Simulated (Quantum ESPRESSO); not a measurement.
# Angle-resolved view of monolayer T-TiS2, strain +1 %, part 3 of 3

How far below the vacuum do the levels of monolayer T-TiS2, strain +1 % lie, and where along the normal do they sit?

Quantum ESPRESSO 7.5; DFT, PBEsol, plane waves, ultrasoft GBRV pseudopotentials, scalar-relativistic.

So far: Starting point; Relaxing the atoms; Self-consistent run; Planar potential and vacuum level.

### Step 5. Bands by layer

The bands are solved at chosen points on the fixed potential, and their plane-wave coefficients give each state's share by layer.

Input file bands.in:

```
&control
  calculation = 'bands'
  prefix = 'pes'
  outdir = './tmp'
  pseudo_dir = './pp'
  verbosity = 'high'
/
&system
  ibrav = 0
  nat = 3
  ntyp = 2
  ecutwfc = 40.0
  ecutrho = 200.0
  occupations = 'smearing'
  nbnd = 20
  smearing = 'fd'
  degauss = 0.00147
/
&electrons
  conv_thr = 1.8e-08
  mixing_beta = 0.3
  electron_maxstep = 120
  mixing_mode = 'local-TF'
  diago_full_acc = .true.
/
ATOMIC_SPECIES
S 32.0600 s_pbesol_v1.4.uspp.F.UPF
Ti 47.8670 ti_pbesol_v1.4.uspp.F.UPF
CELL_PARAMETERS angstrom
 3.446119990 0.000000000 0.000000000
 -1.723059990 2.984426060 0.000000000
 0.000000000 0.000000000 17.847500210
ATOMIC_POSITIONS crystal
S 0.333333330 0.666666670 0.577077650
Ti 0.000000000 0.000000000 0.500000000
S 0.666666670 0.333333330 0.422922350
K_POINTS crystal
48
 0.33333333 0.33333333 0.00000000 1
 0.31666667 0.31666667 0.00000000 1
 0.30000000 0.30000000 0.00000000 1
 0.28333333 0.28333333 0.00000000 1
 0.26666667 0.26666667 0.00000000 1
 0.25000000 0.25000000 0.00000000 1
 ! [... 40 more points ...]
 0.36666667 0.26666667 0.00000000 1
 0.35000000 0.30000000 0.00000000 1
```

Started as:

```
> OMP_NUM_THREADS=1 mpirun -n 4 pw.x -nk 4 -in bands.in > bands.out
```

What it wrote:

```text
[banner, memory and clock lines left out]
Program PWSCF v.7.5 starts

          URL

     Atomic positions and unit cell read from directory:
     ./tmp/pes.save/

     Message from routine setup:
     using ibrav=0 with symmetry is DISCOURAGED, use correct ibrav instead

     G-vector sticks info

     bravais-lattice index     =            0
     lattice parameter (alat)  =       6.5122  a.u.
     unit-cell volume          =    1238.6974 (a.u.)^3
     number of atoms/cell      =            3
     number of atomic types    =            2
     number of electrons       =        24.00
     number of Kohn-Sham states=           20
     kinetic-energy cutoff     =      40.0000  Ry
     charge density cutoff     =     200.0000  Ry
     Exchange-correlation= SLA  PW   PSX  PSC
                           (   1   4  10   8   0   0   0)

     celldm(1)=   6.512223  celldm(2)=   0.000000  celldm(3)=   0.000000
     celldm(4)=   0.000000  celldm(5)=   0.000000  celldm(6)=   0.000000

     crystal axes: (cart. coord. in units of alat)
               a(1) = (   1.000000   0.000000   0.000000 )
               a(2) = (  -0.500000   0.866025   0.000000 )
               a(3) = (   0.000000   0.000000   5.179013 )

     reciprocal axes: (cart. coord. in units 2 pi/alat)
               b(1) = (  1.000000  0.577351 -0.000000 )
               b(2) = (  0.000000  1.154701  0.000000 )
               b(3) = (  0.000000 -0.000000  0.193087 )

     PseudoPot. # 1 for S  read from file:
     ./pp/s_pbesol_v1.4.uspp.F.UPF
     Pseudo is Ultrasoft + core correction, Zval =  6.0
     Generated by new atomic code, or converted to UPF format
     Using radial grid of  907 points,  6 beta functions with:
                l(1) =   0
                l(2) =   0
                l(3) =   1
                l(4) =   1
                l(5) =   2
                l(6) =   2
     Q(r) pseudized with  8 coefficients,  rinner =    1.300   1.300   1.300
                                                       1.300   1.300

     PseudoPot. # 2 for Ti read from file:
     ./pp/ti_pbesol_v1.4.uspp.F.UPF
     Pseudo is Ultrasoft + core correction, Zval = 12.0
     Generated by new atomic code, or converted to UPF format
     Using radial grid of  851 points,  6 beta functions with:
                l(1) =   0
                l(2) =   0
                l(3) =   1
                l(4) =   1
                l(5) =   2
                l(6) =   2
     Q(r) pseudized with  6 coefficients,  rinner =    1.000   1.000   1.000
                                                       1.000   1.000

     atomic species   valence    mass     pseudopotential
     S                 6.00    32.06000     S ( 1.00)
     Ti               12.00    47.86700     Ti( 1.00)

     12 Sym. Ops., with inversion, found

                                    s                        frac. trans.

      isym =  1     identity

 cryst.   s( 1) = (     1          0          0      )
                  (     0          1          0      )
                  (     0          0          1      )

 cart.    s( 1) = (  1.0000000  0.0000000  0.0000000 )
                  (  0.0000000  1.0000000  0.0000000 )
                  (  0.0000000  0.0000000  1.0000000 )

      isym =  2     180 deg rotation - cart. axis [1,0,0]

 cryst.   s( 2) = (     1          0          0      )
                  (    -1         -1          0      )
                  (     0          0         -1      )

 cart.    s( 2) = (  1.0000000 -0.0000000  0.0000000 )
                  (  0.0000000 -1.0000000  0.0000000 )
                  (  0.0000000  0.0000000 -1.0000000 )

      isym =  3     120 deg rotation - cryst. axis [0,0,1]

 cryst.   s( 3) = (     0          1          0      )
                  (    -1         -1          0      )
                  (     0          0          1      )

 cart.    s( 3) = ( -0.5000000 -0.8660258  0.0000000 )
[...]
isym =  4     120 deg rotation - cryst. axis [0,0,-1]

 cryst.   s( 4) = (    -1         -1          0      )
[...]
cart.    s( 4) = ( -0.5000000  0.8660258  0.0000000 )
[...]
isym =  5     180 deg rotation - cryst. axis [0,1,0]

 cryst.   s( 5) = (    -1         -1          0      )
[...]
cart.    s( 5) = ( -0.5000000 -0.8660258  0.0000000 )
[...]
isym =  6     180 deg rotation - cryst. axis [1,1,0]

 cryst.   s( 6) = (     0          1          0      )
[...]
cart.    s( 6) = ( -0.5000000  0.8660258  0.0000000 )
[...]
isym =  7     inversion

 cryst.   s( 7) = (    -1          0          0      )
[...]
cart.    s( 7) = ( -1.0000000 -0.0000000  0.0000000 )
[...]
isym =  8     inv. 180 deg rotation - cart. axis [1,0,0]

 cryst.   s( 8) = (    -1          0          0      )
[...]
cart.    s( 8) = ( -1.0000000  0.0000000  0.0000000 )
[...]
isym =  9     inv. 120 deg rotation - cryst. axis [0,0,1]

 cryst.   s( 9) = (     0         -1          0      )
[...]
cart.    s( 9) = (  0.5000000  0.8660258  0.0000000 )
[...]
isym = 10     inv. 120 deg rotation - cryst. axis [0,0,-1]

 cryst.   s(10) = (     1          1          0      )
[...]
3        S      tau(   3) = (  0.6666667  0.3333333  0.4229224  )

     number of k points=    48  Fermi-Dirac smearing, width (Ry)=  0.0015
                       cart. coord. in units 2pi/alat
        k(    1) = (   0.3333333   0.5773505   0.0000000), wk =   0.0416667
        k(    2) = (   0.3166667   0.5484830   0.0000000), wk =   0.0416667
        k(    3) = (   0.3000000   0.5196155   0.0000000), wk =   0.0416667
        k(    4) = (   0.2833333   0.4907480   0.0000000), wk =   0.0416667
        k(    5) = (   0.2666667   0.4618804   0.0000000), wk =   0.0416667
        k(    6) = (   0.2500000   0.4330129   0.0000000), wk =   0.0416667
        k(    7) = (   0.2333333   0.4041454   0.0000000), wk =   0.0416667
        k(    8) = (   0.2166667   0.3752779   0.0000000), wk =   0.0416667
        k(    9) = (   0.2000000   0.3464103   0.0000000), wk =   0.0416667
        k(   10) = (   0.1833333   0.3175428   0.0000000), wk =   0.0416667
[...]
cryst. coord.
[...]
k(   44) = (   0.4166667   0.1666667   0.0000000), wk =   0.0416667
        k(   45) = (   0.4000000   0.2000000   0.0000000), wk =   0.0416667
        k(   46) = (   0.3833333   0.2333333   0.0000000), wk =   0.0416667
        k(   47) = (   0.3666667   0.2666667   0.0000000), wk =   0.0416667
        k(   48) = (   0.3500000   0.3000000   0.0000000), wk =   0.0416667

     Dense  grid:    59293 G-vectors     FFT dimensions: (  30,  30, 160)

     Smooth grid:    42261 G-vectors     FFT dimensions: (  27,  27, 135)

     Dynamical RAM for                 wfc:       1.61 MB

     Dynamical RAM for     wfc (w. buffer):       1.61 MB

     Dynamical RAM for           str. fact:       1.81 MB

     Dynamical RAM for           local pot:       0.00 MB

     Dynamical RAM for          nlocal pot:       4.36 MB

     Dynamical RAM for                qrad:       2.27 MB

     Dynamical RAM for          rho,v,vnew:       6.01 MB

     Dynamical RAM for           G-vectors:       3.72 MB

     Dynamical RAM for          h,s,v(r/c):       0.07 MB

     Dynamical RAM for          <psi|beta>:       0.02 MB

     Dynamical RAM for                 psi:       3.23 MB

     Dynamical RAM for                hpsi:       3.23 MB

     Dynamical RAM for                spsi:       3.23 MB

     Dynamical RAM for      wfcinit/wfcrot:       3.24 MB

     Dynamical RAM for           addusdens:      43.20 MB

     Check: negative core charge=   -0.000001

     The potential is recalculated from file :
     ./tmp/pes.save/charge-density

     negative rho (up, down):  4.028E-03 0.000E+00
     Starting wfcs are   18 randomized atomic wfcs +    2 random wfcs

     Band Structure Calculation
     Davidson diagonalization with overlap

     Computing kpt #:     1  of    12 on this pool

     Computing kpt #:     2  of    12 on this pool

     Computing kpt #:     3  of    12 on this pool

     Computing kpt #:     4  of    12 on this pool

     Computing kpt #:     5  of    12 on this pool

     Computing kpt #:     6  of    12 on this pool

     Computing kpt #:     7  of    12 on this pool

     Computing kpt #:     8  of    12 on this pool

     Computing kpt #:     9  of    12 on this pool

     Computing kpt #:    10  of    12 on this pool

     Computing kpt #:    11  of    12 on this pool

     Computing kpt #:    12  of    12 on this pool

     ethr =  7.50E-11,  avg # of iterations = 58.4

     End of band structure calculation

          k = 0.3333 0.5774 0.0000 (  5250 PWs)   bands (ev):

   -59.0544 -35.4376 -35.4375 -35.3852 -13.4284 -13.4284  -5.8016  -5.8016
    -5.6585  -4.1663  -3.9242  -3.9242  -0.6472  -0.0100  -0.0099   1.6437
     1.6437   6.1122   6.7330   6.7330

          k = 0.3167 0.5485 0.0000 (  5254 PWs)   bands (ev):

   -59.0545 -35.4434 -35.4311 -35.3853 -13.4368 -13.4299  -5.8932  -5.8151
    -5.5258  -4.1956  -3.9453  -3.8695  -0.6472  -0.0175  -0.0120   1.5320
     1.7705   6.1108   6.5995   6.7769

          k = 0.3000 0.5196 0.0000 (  5268 PWs)   bands (ev):

   -59.0546 -35.4479 -35.4245 -35.3856 -13.4640 -13.4343  -5.9903  -5.8239
    -5.3367  -4.2440  -3.9914  -3.7608  -0.6437  -0.0323  -0.0261   1.4368
     1.9037   6.1121   6.3728   6.8274

          k = 0.2833 0.4907 0.0000 (  5284 PWs)   bands (ev):

   -59.0549 -35.4509 -35.4179 -35.3861 -13.5117 -13.4420  -6.0400  -5.8285
    -5.1452  -4.2768  -4.0644  -3.6277  -0.6367  -0.0526  -0.0484   1.3604
     2.0263   6.1142   6.1423   6.8750

          k = 0.2667 0.4619 0.0000 (  5281 PWs)   bands (ev):

   -59.0553 -35.4522 -35.4114 -35.3869 -13.5803 -13.4531  -6.0381  -5.8289
    -4.9595  -4.2813  -4.1631  -3.4801  -0.6336  -0.0776  -0.0660   1.3020
     2.1212   5.9394   6.0995   6.8974

          k = 0.2500 0.4330 0.0000 (  5285 PWs)   bands (ev):

[...]
2.1736   5.7727   6.0269   6.7466

          k = 0.2333 0.4041 0.0000 (  5261 PWs)   bands (ev):

[...]
2.1738   5.6360   5.8493   6.5334

          k = 0.2167 0.3753 0.0000 (  5253 PWs)   bands (ev):

[...]
2.1207   5.5094   5.5860   6.3467

          k = 0.2000 0.3464 0.0000 (  5299 PWs)   bands (ev):

[...]
2.0219   5.2940   5.3679   6.1414

          k = 0.1833 0.3175 0.0000 (  5293 PWs)   bands (ev):

[...]
1.8921   5.0049   5.1985   5.9149

[...]
k = 0.4167 0.4330 0.0000 (  5282 PWs)   bands (ev):

[...]
2.2190   5.6378   5.6386   7.0189

          k = 0.4000 0.4619 0.0000 (  5288 PWs)   bands (ev):

[...]
2.1230   5.8272   5.9148   6.9041

          k = 0.3833 0.4907 0.0000 (  5292 PWs)   bands (ev):

[...]
-5.0476  -4.3171  -3.9493  -3.7090  -0.7121  -0.0520  -0.0165   1.4503
     2.0123   5.9738   6.1858   6.7942

          k = 0.3667 0.5196 0.0000 (  5288 PWs)   bands (ev):

   -59.0546 -35.4497 -35.4233 -35.3855 -13.4559 -13.4326  -6.1011  -5.7606
    -5.2971  -4.2597  -3.9351  -3.8037  -0.6684  -0.0260  -0.0210   1.4717
     1.8913   6.0653   6.4438   6.7261

          k = 0.3500 0.5485 0.0000 (  5262 PWs)   bands (ev):

   -59.0545 -35.4438 -35.4307 -35.3852 -13.4360 -13.4295  -5.9320  -5.7833
    -5.5197  -4.1986  -3.9233  -3.8889  -0.6505  -0.0159  -0.0120   1.5394
     1.7659   6.1047   6.6577   6.7096

     XML data file, pseudopotentials, collected wavefunctions

                                        0.00s GPU  (     675 calls)
```

Run time: 26 s. Hardware: 4 MPI ranks of Arm Neoverse V1, shared host; 1.7 min of CPU time.

A(k,E), total over k along the path and E. Zero: valence-band maximum.

Values in eV⁻¹, 12 rows by 16 columns, each cell a mean:
```
1.29 1.04 1.05 1.46 1.54 0.77 0.27 0.47 1.08 1.17 0.79 0.29 0.23 0.49 0.98 1.29
1.47 1.29 1.22 1.15 0.97 0.47 0.24 0.32 0.77 1.20 1.29 1.20 1.14 1.18 1.34 1.48
1.51 1.71 1.77 1.76 1.89 2.14 1.52 1.90 1.78 1.16 0.90 0.93 0.97 1.14 1.54 1.50
0.18 0.19 0.24 0.35 0.45 0.90 2.96 1.77 0.80 0.91 0.96 0.97 0.97 0.80 0.28 0.18
0.12 0.14 0.45 0.96 1.39 2.33 1.15 1.97 2.00 1.47 0.81 0.36 0.32 0.20 0.13 0.12
0.72 1.05 0.88 1.00 1.36 0.56 0.55 0.45 0.93 0.76 1.36 1.80 1.82 1.74 1.12 0.70
2.30 2.10 2.34 1.64 1.27 1.16 1.55 1.35 1.14 1.70 1.42 1.79 1.89 2.05 2.25 2.32
1.14 1.18 1.18 1.98 1.46 1.00 0.56 0.78 1.21 1.60 1.58 0.95 0.81 0.78 1.09 1.17
1.93 1.73 1.39 0.66 0.71 0.93 0.93 0.93 0.88 0.69 1.06 0.93 0.63 0.77 1.40 1.90
0.13 0.13 0.10 0.07 0.07 0.09 0.11 0.10 0.08 0.07 0.11 0.52 0.87 0.79 0.34 0.13
0.04 0.04 0.04 0.03 0.03 0.03 0.03 0.03 0.03 0.03 0.04 0.05 0.07 0.06 0.05 0.04
0.02 0.02 0.02 0.02 0.02 0.02 0.02 0.02 0.02 0.02 0.02 0.02 0.03 0.03 0.03 0.02
```
Columns: k along the path (Å⁻¹) from 0 to 2.88; rows upwards: E (eV) from -7.62 to 3.33.

A(k,E), top over k along the path and E. Zero: valence-band maximum.

Ten even steps from '_' (0.00 eV⁻¹) to '@' (1.20 eV⁻¹), each cell a mean:
```
--::::....::--++++==::..____::----::--::..________..::::::--
____............________________....________________________
______________..____________________..______________________
::::::::::::::::::::::..__....::------::....______....::::::
........::::::::------::::::----::..__________________......
__________........::----::----::::::......______......______
____________________..==%%==..____........::::::..__________
______________......==**--**++::....________________________
__________::==--==##%%--::::**##**++==::..__________________
______::--::..::--==..::::::..--::::==**##**++==--..________
::--==::....------..__________..--..__....--====++##++==--::
@@%%**++==++====....____________::==::::::::::------++**%%@@
::::--**##++----------========--::==++==++++++++++++**==--::
..::==::..----::::::::..__..::::::..----::............--::..
##++----==++++++==..__________..--++++============------++##
++++++++--....__..::::::::::::::......--::............--++++
________________________________________..--::::::----::..__
____________________________________________..::::..________
____________________________________________________________
____________________________________________________________
____________________________________________________________
____________________________________________________________
```
Columns: k along the path (Å⁻¹) from 0 to 2.88; rows upwards: E (eV) from -7.62 to 3.33.

A(k,E), middle over k along the path and E. Zero: valence-band maximum.

Values in eV⁻¹, 12 rows by 16 columns, each cell a mean:
```
0.59 0.44 0.41 0.56 0.57 0.26 0.08 0.15 0.40 0.48 0.34 0.13 0.11 0.20 0.41 0.59
0.94 0.83 0.75 0.59 0.40 0.16 0.08 0.10 0.28 0.55 0.74 0.82 0.85 0.86 0.91 0.94
0.92 1.00 0.95 0.87 0.85 0.86 0.56 0.73 0.76 0.57 0.55 0.67 0.76 0.80 0.92 0.92
0.10 0.09 0.11 0.15 0.18 0.32 0.94 0.58 0.32 0.37 0.39 0.38 0.38 0.32 0.13 0.10
0.04 0.04 0.08 0.14 0.23 0.40 0.20 0.33 0.34 0.24 0.15 0.08 0.08 0.06 0.04 0.04
0.18 0.21 0.15 0.19 0.24 0.10 0.12 0.09 0.15 0.15 0.24 0.31 0.31 0.31 0.24 0.17
0.46 0.45 0.49 0.33 0.33 0.40 0.57 0.49 0.35 0.38 0.36 0.46 0.49 0.49 0.46 0.46
0.19 0.21 0.27 0.54 0.48 0.35 0.21 0.28 0.41 0.48 0.36 0.19 0.14 0.14 0.20 0.19
0.36 0.34 0.31 0.19 0.25 0.33 0.33 0.33 0.31 0.22 0.27 0.18 0.10 0.13 0.26 0.35
0.03 0.03 0.02 0.02 0.02 0.03 0.04 0.03 0.03 0.02 0.03 0.11 0.18 0.16 0.07 0.03
0.01 0.01 0.01 0.01 0.01 0.01 0.01 0.01 0.01 0.01 0.01 0.01 0.01 0.01 0.01 0.01
0.01 0.01 0.01 0.01 0.01 0.01 0.01 0.01 0.01 0.01 0.01 0.01 0.01 0.01 0.01 0.01
```
Columns: k along the path (Å⁻¹) from 0 to 2.88; rows upwards: E (eV) from -7.62 to 3.33.

Peaks of A(k,E) at the labelled points: for each region the eleven nearest the zero at most, each over 6 % of that point's highest, and the highest may be left out; weight and spread sum the levels within three half widths or 0.3 eV, so near peaks share levels. Peaks of the spectral function, the first 40 of 55 rows:

```tsv
point	weight on	E (eV)	A (1/eV)	weight near the peak	rms spread of levels (eV)
K	total	-4.14	5.486	3	0.067
K	total	-2.3	4.891	3	0.114
K	total	1	2.382	1	0
K	total	1.64	4.396	2	0
K	total	3.28	4.283	2	0
K	top	-4.12	1.73	0.961	0.069
K	top	-2.48	1.279	0.994	0.119
K	top	-2.3	1.496	0.994	0.119
K	top	1	0.194	0.075	0
K	top	1.64	0.509	0.231	0
K	top	3.28	0.837	0.392	0
K	middle	-4.14	1.021	0.527	0.059
K	middle	-2.28	1.267	0.62	0.061
K	middle	1	1.46	0.614	0
K	middle	1.64	2.812	1.286	0
K	middle	3.28	1.939	0.903	0
Γ	total	-4.5	2.173	1	0
Γ	total	-2.9	4.306	2	0
Γ	total	-1.22	2.271	1	0
Γ	total	0	4.815	4	0.211
Γ	total	0.42	4.828	4	0.211
Γ	total	1.22	2.366	1	0
Γ	top	-4.5	0.578	0.267	0
Γ	top	-2.9	0.928	0.429	0
Γ	top	-1.22	0.701	0.312	0
Γ	top	0	1.753	0.95	0.155
Γ	top	1.22	0.538	0.232	0
Γ	middle	-4.5	0.786	0.363	0
Γ	middle	-2.9	1.625	0.758	0
Γ	middle	-1.22	0.402	0.169	0
Γ	middle	0.42	2.731	1.369	0.114
Γ	middle	1.22	0.709	0.286	0
M	total	-5.18	2.179	1	0
M	total	-3.96	2.233	1	0
M	total	-2.74	4.34	2	0.012
M	total	-1.78	2.621	2	0.167
M	total	-1.48	2.587	2	0.167
M	total	0.18	2.223	1	0
M	total	1.44	2.544	2	0.169
M	total	1.76	2.534	2	0.169
```

States with weight above 0.08 nearest the zero at K of the zone, within the window kept, -5.2 to 3.4 eV (levels that the program groups as degenerate share a row):

```tsv
E (eV)	weight, total	weight, top	weight, middle
-4.15	2.00	0.60	0.41
-4.01	1.00	0.36	0.11
-2.52	1.00	0.42	0.04
-2.27	2.00	0.58	0.58
1.00	1.00	0.07	0.61
1.64	2.00	0.23	1.29
3.29	2.00	0.39	0.90
```

States with weight above 0.08 nearest the zero at Γ of the zone, within the window kept, -5.2 to 3.4 eV (levels that the program groups as degenerate share a row):

```tsv
E (eV)	weight, total	weight, top	weight, middle
-4.49	1.00	0.27	0.36
-2.90	2.00	0.43	0.76
-1.21	1.00	0.31	0.17
0.00	2.00	0.80	0.11
0.42	2.00	0.15	1.26
1.23	1.00	0.23	0.29
```

States with weight above 0.08 nearest the zero at M of the zone, within the window kept, -5.2 to 3.4 eV (levels that the program groups as degenerate share a row):

```tsv
E (eV)	weight, total	weight, top	weight, middle
-5.18	1.00	0.31	0.20
-3.96	1.00	0.36	0.13
-2.74	1.00	0.28	0.22
-2.72	1.00	0.28	0.32
-1.79	1.00	0.33	0.20
-1.46	1.00	0.36	0.11
0.18	1.00	0.21	0.37
1.43	1.00	0.02	0.87
1.77	1.00	0.05	0.73
```

### Step 6. Summary of results

* ionisation potential: 5.90 eV
* electron affinity (Kohn–Sham): 5.71 eV

What this shows: The valence top of monolayer T-TiS2, strain +1 % lies 5.90 eV below the vacuum and the lowest empty level 5.71 eV. The gap on the path is indirect, from Γ to M. The strain counts from the parent's lattice, not from this functional's own. The affinity uses the Kohn–Sham gap, which is too small, so the true affinity is lower and the true ionisation potential usually higher.

[Logs are printed without paths, hosts, clocks, repeated set-up lines and the standing remarks that a program may print on its own settings, such as how far it seeks lower states.]

[Hosts, paths, dates, database ids (printed as entryN), source tags and the programs' standing remarks are cut or masked in the printed files.]

[Maps of the electrostatic potential energy from the unnamed code leave out the sawtooth potential of an applied field or a dipole correction, so their vacuum need not be flat; work functions include it.]
